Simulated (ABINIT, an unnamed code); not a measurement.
# SnS2 (P-3m1): Bethe-Salpeter spectra with ABINIT, part 3 of 3

Aim: the absorption spectrum of SnS2 (P-3m1) with electron-hole interaction, and what each part of the kernel does.

ABINIT 10.8.3 and the unnamed code; PBE and many-body steps on it, plane waves. Known limits of the many-body steps: not at the basis limit; no spin-orbit coupling; coarse k mesh; bindings not settled in the k mesh.

So far. Step 12 (Empty states on the mesh, 6×6×4 mesh, 32 bands): On this mesh the gap is 1.437 eV.

### Step 14. Negative scissors

Level of this step: Bethe-Salpeter equation on PBE with a scissors shift, plane waves, norm-conserving pseudopotentials (ABINIT).

The input, run.abi:

```
acell 3*1.0 Angstrom
rprim 
  3.645599877581 0.000000028408 0.000000000000
  -1.822799963392 3.157182091815 0.000000000000
  0.000000000000 0.000000000000 5.893400000000
ntypat 2
znucl 50 16
natom 3
typat 1 2 2
xred 
  -0.000000000000 0.000000000000 0.000000000000
  0.333333333333 0.666666666667 0.252241545298
  0.666666666667 0.333333333333 0.747758454702
pp_dirpath "pseudos"
pseudos "Sn.upf, S.upf"
ecut 38
ngkpt 3 3 2
nshiftk 1
shiftk 0 0 0
kptopt 1
chksymbreak 0
istwfk *1
occopt 1
irdwfk 1
optdriver 99
bs_calctype 1
mbpt_sciss -3.0 eV
bs_loband 13
nband 19
bs_exchange_term 1
bs_coulomb_term 11
bs_coupling 0
bs_algorithm 1
bs_freq_mesh 0 2 0.05 eV
zcut 0.15 eV
ecuteps 4
ecutwfn 19
inclvkb 2
irdscr 1
indata_prefix "in"
outdata_prefix "out"
tmpdata_prefix "tmp"
```

Started as:

```console
> OMP_NUM_THREADS=1 mpirun -n 8 abinit run.abi > log
```

Numbers of over 12 decimals in the logs are rounded to 6 here.

The program printed:

```text
.Version 10.8.3 of ABINIT. v10.8.2 released Aug 2026.

 Symmetries : space group P-3 m 1 (#164); Bravais hP (primitive hexag.)
================================================================================
 Values of the parameters that define the memory need of the present run
     intxc =       0    ionmov =       0      iscf =       7    lmnmax =       6
     lnmax =       6     mgfft =      45  mpssoang =       3    mqgrid =    3001
     natom =       3  nloc_mem =       1    nspden =       1   nspinor =       1
    nsppol =       1      nsym =      12    n1xccc =    2501    ntypat =       2
    occopt =       1   xclevel =       2
-    mband =          19        mffmem =           1         mkmem =           1
       mpw =        1830          nfft =       40500          nkpt =           6
================================================================================
  Rough estimation (10% accuracy) of disk space for files :
================================================================================

--------------------------------------------------------------------------------
------------- Echo of variables that govern the present computation ------------
--------------------------------------------------------------------------------
 -outvars: echo values of preprocessed input variables --------
            acell      1.8897261259E+00  1.8897261259E+00  1.8897261259E+00 Bohr

     bs_algorithm           1
     bs_freq_mesh      0.00000000E+00  7.34986444E-02  1.83746611E-03 Hartree
        bs_loband          13
      chksymbreak           0
             ecut      1.90000000E+01 Hartree
          ecuteps      4.00000000E+00 Hartree
          ecutwfn      1.90000000E+01 Hartree
-          fftalg         312
           irdscr           1
[...]
-   mpi_nproc: 8, omp_nthreads: 1 (-1 if OMP is not activated)

--- !DatasetInfo
iteration_state: {dtset: 1, }
dimensions: {natom: 3, nkpt: 6, mband: 19, nsppol: 1, nspinor: 1, nspden: 1, mpw: 1830, }
cutoff_energies: {ecut:  19.0, pawecutdg:  -1.0, }
electrons: {nelect:   3.40000000E+01, charge:   0.00000000E+00, occopt:   1.00000000E+00, tsmear:   1.00000000E-02, }

 Exciton: Calculation of dielectric properties by solving the Bethe-Salpeter equation
 in frequency domain and reciprocal space on a transitions basis set.
 Based on a program developed by L. Reining, V. Olevano, F. Sottile,
 S. Albrecht, and G. Onida. Incorporated in ABINIT by M. Giantomassi.

.Using double precision arithmetic ; gwpc =  8

 Real(R)+Recip(G) space primitive vectors, cartesian coordinates (Bohr,Bohr^-1):
 R(1)=  6.8891853  0.0000001  0.0000000  G(1)=  0.1451550  0.0838053  0.0000000
 R(2)= -3.4445927  5.9662095  0.0000000  G(2)= -0.0000000  0.1676106  0.0000000
 R(3)=  0.0000000  0.0000000 11.1369120  G(3)=  0.0000000  0.0000000  0.0897915
 Unit cell volume ucvol=  4.5775295E+02 bohr^3
 Angles (23,13,12)=  9.00000000E+01  9.00000000E+01  1.20000000E+02 degrees

--- Pseudopotential description ------------------------------------------------
- Sn Generated using ONCVPSP code by D. R. Hamann
- 50.00000  22.00000  171031                  znucl, zion, pspdat
12 -101130 2 -1 1628                          pspcod,pspxc,lmax,lloc,mmax
     nproj     2     2     2
  pspatm : epsatm=   27.31087254
         --- l  ekb(1:nproj) -->
[...]
1    4.046855   -0.266328
             2   -2.346641   -0.600143
 pspatm: atomic psp has been read  and splines computed

- S Generated using ONCVPSP code by D. R. Hamann

--- from the log ---
__libc_start_call_main
#13  0x89e8e4a7337 in __libc_start_main@GLIBC_2.2.5
#14  0x5821d0ae4264 in ???
#15  0xffffffffffffffff in ???
--------------------------------------------------------------------------

prterun noticed that process rank 1 with PID 7000 on node (host) exited on
signal 11 (Segmentation fault).
--------------------------------------------------------------------------
```

The run stopped with an error.

The program's words: __libc_start_call_main #13  0x89e8e4a7337 in __libc_start_main@GLIBC_2.2.5 signal 11 (Segmentation fault).

The fault put into this input: negative scissors.

### Step 15. The runs together

```tsv
run	mesh	transitions	broadening (eV)	direct gap (eV)	lowest state (eV)	binding (eV)	mesh cell's term (eV)	tallest peak (eV)	height
excitons	3×3×2	540	0.15	2.804	2.567	0.237	0.336	4.30	41.7
triplet (no exchange term)	3×3×2	180	0.15	2.804	2.458	0.347	0.336	-	-
beyond Tamm-Dancoff	3×3×2	180	0.15	2.804	2.560	0.244	0.336	4.30	38.9
model screening	3×3×2	540	0.15	2.804	-	-	0.499	4.20	39.4
denser, shifted k mesh (6×6×4)	6×6×4	3456	0.15	2.804	-	-	0.249	4.35	12.9
denser, shifted k mesh (6×6×4)	6×6×4	3456	0.15	2.804	-	-	0.249	4.35	12.9
```

### Step 16. Results

| Item | Value |
| --- | --- |
| excitons | lowest state 2.567 eV (not settled in the k mesh) |
| triplet (no exchange term) | lowest state 2.458 eV (not settled in the k mesh) |
| beyond Tamm-Dancoff | lowest state 2.560 eV (not settled in the k mesh) |
| model screening | tallest peak 4.2 eV |
| denser, shifted k mesh (6×6×4) | tallest peak 4.3 eV |
| denser, shifted k mesh (6×6×4) | tallest peak 4.3 eV |

What this shows: On the 3×3×2 mesh the lowest exciton lies at 2.567 eV, 0.237 eV below the direct gap; one cell of the mesh carries a screened Coulomb term of 0.34 eV by a cubic estimate, rough for this lattice, so this binding is not shown settled. Triplet (no exchange term), against «excitons (3×3×2)»: the lowest state moves by −0.110 eV (keys changed: bs_loband, nband, bs_exchange_term and bs_freq_mesh). Triplets are dark. Beyond Tamm-Dancoff, against «excitons (3×3×2)»: the lowest state moves by −0.007 eV (keys changed: bs_loband, nband, bs_coupling and bs_freq_mesh). Model screening, against «excitons (3×3×2)»: the tallest peak goes from 4.30 eV to 4.20 eV (keys changed: bs_coulomb_term, bs_algorithm, irdscr, mdf_epsinf, irdden, bs_haydock_niter and bs_haydock_tol). Denser, shifted k mesh (6×6×4), against «model screening (3×3×2)»: the tallest peak goes from 4.20 eV to 4.35 eV (keys changed: ngkpt, shiftk, kptopt, nband, ecuteps and the band window). Denser, shifted k mesh (6×6×4), against «denser, shifted k mesh (6×6×4)»: the tallest peak stays. For «beyond Tamm-Dancoff» the program prints the energy to 0.01 eV alone, so further digits and smaller shifts mean nothing. Lines within a few meV of each other can be one level split by numerical noise, or distinct levels. Screening is static and electronic alone, and only transitions inside the band window count. The 3×3×2 mesh is coarse for this cell, which bears on the long-range parts of exchange and screening. The many-body steps are scalar-relativistic: spin-orbit coupling is not in them.

[Paths, hosts, dates, memory and timing lines, banners, echoed tables and standing remarks are left out of the program output.]

[Logs are printed without paths, hosts, clocks, repeated set-up lines and the standing remarks that a program may print on its own settings, such as how far it seeks lower states.]

[Runs of the session that timed out or met a known fault of the program may be left out.]

[Hosts, paths, dates, database ids (printed as entryN), source tags and the programs' standing remarks are cut or masked in the printed files.]

[G0W0 gaps are taken among the corrected bands and points alone; a level outside them can change the order at an edge.]

[Where the unnamed code stands beside ABINIT at settings called matched, ABINIT's density can come from a denser mesh and the files from another edition; pairs whose starting gaps differed by over 0.03 eV were left out, so agreement reads better than it is.]
